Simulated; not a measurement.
# B_C in C (Fd-3m), charge −1, part 2 of 2

Aim: the structure, spin and electronic states of B_C in C (Fd-3m) with charge −1. The model is a cell of 128 host atoms with 1 C taken out and 1 B put in.

Plane-wave PAW DFT, PBEsol; relaxation and single points of a defect supercell at fixed charge in a uniform background.

So far: Set-up; Relaxing the atoms, PBEsol.

## (3) Single point on the relaxed structure

Level of this step: plane-wave PAW DFT, PBEsol; single point of a charged defect supercell on the structure relaxed with PBEsol; PAW set soft_1.

Defect states can disperse in a cell of this size, so the energy is taken again at a 2×2×2 shifted mesh, on the relaxed structure. This run also reports how far each state near the gap is spread.

The sampling is now a 2×2×2 shifted mesh.

Contents of qm1.point/input.yaml:

```yaml
crystal:
  checkpoint: "../qm1.relax.run"
  host: checkpoint
total_charge: -1
basis:
  ecutwfc: 420
  xc_grid: 2
hamiltonian:
  xc: pbesol
  pseudopotentials: { kind: paw, paw: { folder: soft_1 }, xc_functional: pbe }
kpoints:
  mp_grid: { grid: [2, 2, 2], shift: [0.5, 0.5, 0.5] }
scf:
  occupations: { method: fermi_dirac, width: 0.01 }
  max_iter: 60
output:
  forces: true
  eigenvalues: true
  charged_corrections:
    epsilon: 5.87
    static_epsilon: 5.87
    defect_position: [0.5, 0.5, 0.5]
  eigenstates: { localisation: true }
  populations: true
  band_densities: [{ bands: [v1, v1] }, { bands: [c1, c1] }]
  write_density: true
  write_potential: true
  volumetric_format: npy
checkpoint:
  read: "../qm1.relax.run"
  write: "../qm1.point.run"
  compress: false
  write_wavefunctions: false
  write_every: 100000
```

Started as:

```console
$ dft run input.yaml --threads 4 --pin off --max-ram 7536MiB --backend cpu --events-out ev --progress --plain --runs-dir out
```

Numbers of over 12 decimals in the logs are rounded to 6 here.

Output:

```text
[...]
crystal.checkpoint: the structure is that of <dir>, a `relax` run, at its step 5: its result, under pbesol at a charge of -1 e; 128 atoms read, 0 with a starting moment; crystal.structure_sha256 for this input is
[...]
Crystal: 128 atoms, lattice volume = 718.100 Å³
Basis set: ecut = 420 eV, 14163 PW (Γ), exchange–correlation on 144×144×144 points (8 copies of the dense FFT grid, shifted against one another)
Bands: 384, of which v1, the nominal top of the filled ones, is band 256 counted from 1 (255 counted from 0)
Symmetry: 1 space group operations
[...]
k-points: 4 of 8 (time reversal used)
[...]
iter 1 solved again at ethr=4.58e-6 eV; its pass at ethr=3.10e-3 eV (dr2=2.34e-2 eV) is discarded
[...]
SCF iter   6: F=-31464.906837 eV  HF=-31464.906837 eV  |F-HF|=3.51e-9  |Δ(HF+E_count)|=   1.93e-8  Δρ=1.52e-6  dr2=1.06e-8  ethr=1.95e-11  ⟨swp⟩=14.0  Hψ=9526  notcnv=0
SCF 1 converged in 6 iterations: F = -31464.906837 eV  dr2 = 1.06e-8
[...]
SCF converged after 6 iterations
Free energy (F): -31464.906837 eV
[...]
Internal energy: -31464.906837 eV  (E = F + TS)
E sigma→0 (E₀):  -31464.906837 eV
Fermi energy:    15.649076 eV
[...]
--- Forces (eV/Å), atoms counted from 1 ---
  atom   1  C      0.03362892     0.03110689     0.03356857
  atom   2  C     -0.03457918    -0.03532928    -0.03444158
  [... 50 atoms left out ...]
  atom  53  C      0.03772096     0.03309714     0.03369397
  atom  54  C     -0.07231316    -0.03414710    -0.03570072
  atom  55  C      0.03506938     0.04304170     0.04662913
  [... 21 atoms left out ...]
  atom  77  C      0.03401792     0.03819745     0.03617497
  atom  78  C     -0.03809342    -0.07410653    -0.03681701
  atom  79  C      0.04205276     0.03222932     0.04899154
  [... 3 atoms left out ...]
  atom  83  C      0.03041055     0.03027756     0.03854771
  atom  84  C     -0.03314152    -0.03404152    -0.07257144
  atom  85  B      0.07410485     0.06540002     0.07116824
  atom  86  C     -0.05567593    -0.06215043    -0.06123757
  [... 42 atoms left out ...]
  max |Σ_I F_I| component: 4.04e-6 eV/Å
--- Charged-cell corrections in eV (Makov–Payne, q = -1.000 e, ε = 5.870) ---
[...]
E_corr1          = +0.395605  (monopole, q²α_M/2εL)
[...]
--- Band table (eV) ---
[...]
[... further k-points left out ...]
--- Löwdin populations: 128 sites ---
  site symbol       q [e]
     0      C      3.9922
     1      C      3.9923
  [... 50 atoms left out ...]
    52      C      3.9836
    53      C      4.0819
    54      C      3.9834
  [... 21 atoms left out ...]
    76      C      3.9836
    77      C      4.0819
    78      C      3.9834
  [... 3 atoms left out ...]
    82      C      3.9836
    83      C      4.0819
    84      B      3.0920
    85      C      4.0821
  [... 42 atoms left out ...]
  spilling = 0.003222 (of n_electrons = 512.000000)
--- Band densities, each state counted as filled ---
  window                                       electrons  max residual (eV)  cut levels
  bands: [v1, v1]                               2.000000             1.6e-9           4
  bands: [c1, c1]                               2.000000             1.4e-4           1
```

It took 2.1 min on 4 threads of Arm Neoverse V1, shared host; peak memory 4.7 GiB.

Under PBEsol at a 2×2×2 shifted mesh the largest force component on this structure is 0.07 eV/Å.

From eigenstates.tsv, first k-point; energies on the run's zero. The participation number counts the atoms that a state is spread over, of 128; bands count from 0.

```csv
spin,band,energy (eV),occupation,participation,largest share on,share
both,250,12.306,2.00,64.9,C86,0.07
both,251,12.503,2.00,53.6,C78,0.08
both,252,12.504,2.00,53.5,C54,0.07
both,253,13.010,2.00,46.6,C86,0.09
both,254,13.462,2.00,74.6,C78,0.06
both,255,13.462,2.00,74.5,C54,0.05
both,256,18.017,0.00,122.0,C41,0.01
both,257,18.017,0.00,122.0,C30,0.01
both,258,18.043,0.00,121.3,C43,0.01
both,259,18.069,0.00,119.4,C105,0.01
both,260,18.069,0.00,119.4,C38,0.01
```

Under PBEsol at the first k-point of a 2×2×2 shifted mesh, the highest filled state is spread over 74 of 128 atoms, and the lowest empty one, 4.55 eV above it, is spread over 122 of 128 atoms.

Valence electrons by atom (Löwdin), nearest atoms first, with the excess over far atoms of the same element, which can also hold differences between inequivalent host sites (the log counts sites from 0):

```csv
atom,distance from the centre (Å),electrons,excess
B85,0.00,3.092,-
C78,1.58,4.082,0.090
C54,1.58,4.082,0.090
C84,1.58,4.082,0.090
C86,1.58,4.082,0.090
C53,2.52,3.984,-0.009
C77,2.52,3.984,-0.009
C83,2.52,3.984,-0.009
```

Smooth density of the highest filled band in the ac plane at fractional y = 0.500, through the centre, with atoms of C and B within 0.45 Å of it.

Ten steps, logarithmic in the rise over the least value, from '0' (0.01 × 1e-2 Å⁻³) to '9' (4.98 × 1e-2 Å⁻³), each cell a mean:
```
6641024653103565321245531224
5642002554100356420025541002
4543211354211345531014553102
4456554444444566543224555422
5456777654456777654445555554
5544577764346777643555544455
5531236775113677421245532124
4531014775111367631024531002
3443114666544566653113443102
4556535667887788766435654433
6656766777999899976766765555
6654677776789999975777765466
5642356775357899863467754235
4431013564124799853135642002
2432001354201479963013543100
3333323343333357874333444332
5443455554456677666776544555
5542355664346787656777653456
5541124554114677544457752124
4531002453102577521136763002
3432001243200357641025764100
3333322333322345643223565433
4434455544344566544455445566
5532355553234566544555544566
```
Columns run along a (10.1 Å), rows up along c (10.1 Å). Atoms in or near the plane, at fractional coordinates: C at (0.00, 0.00), C at (0.00, 0.25), C at (0.00, 0.50), C at (0.00, 0.75), C at (0.25, 0.00), C at (0.25, 0.25), C at (0.25, 0.50), C at (0.25, 0.75), C at (0.50, 0.00), C at (0.50, 0.25), B at (0.50, 0.50), C at (0.50, 0.75), C at (0.75, 0.00), C at (0.75, 0.25) and more.

Smooth density of the lowest empty band in the ac plane at fractional y = 0.500, through the centre, with atoms of C and B within 0.45 Å of it.

Ten steps, logarithmic in the rise over the least value, from '0' (0.06 × 1e-2 Å⁻³) to '9' (1.11 × 1e-2 Å⁻³), each cell a mean:
```
8874479987447998755799985468
7764247876445777766677776545
4554345665224456776544577654
5554466667504446886553577777
7455468756525665775676366689
8623468874425787544798644589
8643457776314677634799764579
7555556655322345422467655567
4677665664233334420233577665
4688776666424434653454688766
6576577645413442454677577678
7544478753310334333578645689
8534578765422324442467754579
7534567645543201333235443457
4566666667754323322223431244
5688666678865435643443665466
8777578667755654665677566678
8866689866656776566678766689
9875689987667887765678875579
7754568866666666765556664346
4421256667765545776533443333
4432256678853346886532555566
7543478777744545776565355678
8854589886457876545788754578
```
Columns run along a (10.1 Å), rows up along c (10.1 Å). Atoms in or near the plane, at fractional coordinates: C at (0.00, 0.00), C at (0.00, 0.25), C at (0.00, 0.50), C at (0.00, 0.75), C at (0.25, 0.00), C at (0.25, 0.25), C at (0.25, 0.50), C at (0.25, 0.75), C at (0.50, 0.00), C at (0.50, 0.25), B at (0.50, 0.50), C at (0.50, 0.75), C at (0.75, 0.00), C at (0.75, 0.25) and more.

Valence density in the ac plane at fractional y = 0.500, through the centre, with atoms of C and B within 0.45 Å of it. It is the smooth field of the valence electrons, not physical close to the nuclei.

Ten even steps from '_' (0.2 e/Å³) to '@' (1.7 e/Å³), each cell a mean:
```
@@%%==....::##@@%%==....::##@@@@==....::**@@@@==....::##
**%%==..____::**##==..____::**%%==..____::**%%==..____::
--**++::____..--**++::____..--**++::____..--**++::____..
==****++--::::==****++--::--==****++--::::==****++--::::
%%##******########******####%%##******####%%##******####
@@%%++--==##@@@@%%++--==##@@@@%%++--==##@@@@%%++--==##@@
@@%%==....--##@@%%==....::**@@@@==....--**@@@@==....--**
**##==..____::**##==..____::**%%==..____::**%%==..____::
--**++::____..--**++::____..--**++::____..--**++::____..
==****++--::--==++**++--..::--****++------==****++--::::
%%##******##%%%%##****++==--==********##%%%%##******####
@@%%++--==##@@@@%%++----==----====--==##@@@@@@++--==##@@
@@%%==....--##@@%%==....::------::....::**@@@@==....--**
**##==..____::**##==..____..==++--______::**##==..____::
--**++::____..--**++::____..--++++::____..--**++::____..
==****++--::::==++**++--::::--++**++--::::--****++--::::
%%##******##%%%%##******########******########******##%%
@@%%++--==##@@@@%%++--==##@@@@@@++--==%%@@@@%%++--==##@@
@@%%==....::##@@%%==....--##@@@@==....--##@@@@==....::**
**##==..____::**##==..____::**%%==..____::**%%==..____::
--**++::____..--**++::____..--**++::____..--**++::____..
==****++--::::==****++--::::==****++--::::==****++--::::
%%##******########******####%%##******########******####
@@%%++--==##@@@@%%++--==##@@@@@@++--==##@@@@@@++--==##@@
```
Columns run along a (10.1 Å), rows up along c (10.1 Å). Atoms in or near the plane, at fractional coordinates: C at (0.00, 0.00), C at (0.00, 0.25), C at (0.00, 0.50), C at (0.00, 0.75), C at (0.25, 0.00), C at (0.25, 0.25), C at (0.25, 0.50), C at (0.25, 0.75), C at (0.50, 0.00), C at (0.50, 0.25), B at (0.50, 0.50), C at (0.50, 0.75), C at (0.75, 0.00), C at (0.75, 0.25) and more.

From the caveats of place-levels on the PBEsol run of this state at a 2×2×2 shifted mesh, each cut to its opening words:

- charge −1: it parts from the run at its places by a charge that spreads by about 2.4 Å along one vector (1.4 Å or more is wide), by its potential at epsilon 5.87, taken [...]

## (4) What came out

```json
{
 "charge": "−1",
 "total moment": "none, the run has no spin polarisation",
 "energy gained in the first finished relaxation of this state as set up": "7.73 eV, from the randomly displaced start",
 "largest displacement from the ideal sites": "0.04 Å",
 "neighbours of B85": "C 1.58, C 1.58, C 1.58, C 1.58, C 2.52, C 2.52, C 2.52, C 2.52, C 2.52, C 2.52, C 2.52, C 2.52, C 2.52, C 2.52 Å",
 "move of B85 off its site": "0.00 Å",
 "highest filled state at the first k-point": "spread over 74 of 128 atoms",
 "lowest empty state at the first k-point": "4.55 eV above it, spread over 122 of 128 atoms"
}
```

In words: At charge −1 the cell relaxes by 7.73 eV from its start (a figure that depends in part on that start) in its first finished relaxation; after the last one (PBEsol) atoms stand up to 0.04 Å from the ideal sites; at the first k-point the highest filled state is spread over 74 of 128 atoms and the lowest empty one lies 4.55 eV above it. place-levels (PBEsol) holds charge −1 at 0 μB, and puts (0/−1) at 0.18 eV above the valence top, with a gap of 4.02 eV. The energy fell by 7.730 eV from the randomly displaced start; against the sites as typed, C86 ends farthest off, by 0.04 Å, once the mean shift is taken out. Against a neutral run at the same places, place-levels reads the difference in charge as wide (2.36 Å where it is widest against the cell, wide from 1.42 Å); the carrier so read can be that of either run. Keep in mind: PBEsol makes the gap too small and tends to spread out bound carriers.

[Logs are printed without paths, hosts, clocks, repeated set-up lines and the standing remarks that a program may print on its own settings, such as how far it seeks lower states.]

[Hosts, paths, dates, database ids (printed as entryN), source tags and the programs' standing remarks are cut or masked in the printed files.]

[A defect's name tells the site on which it was built; relaxed atoms can leave that site.]

[For some hosts the program warned that the k-mesh of the response run may be too coarse for force constants and the static dielectric constant; such warnings are not shown here.]
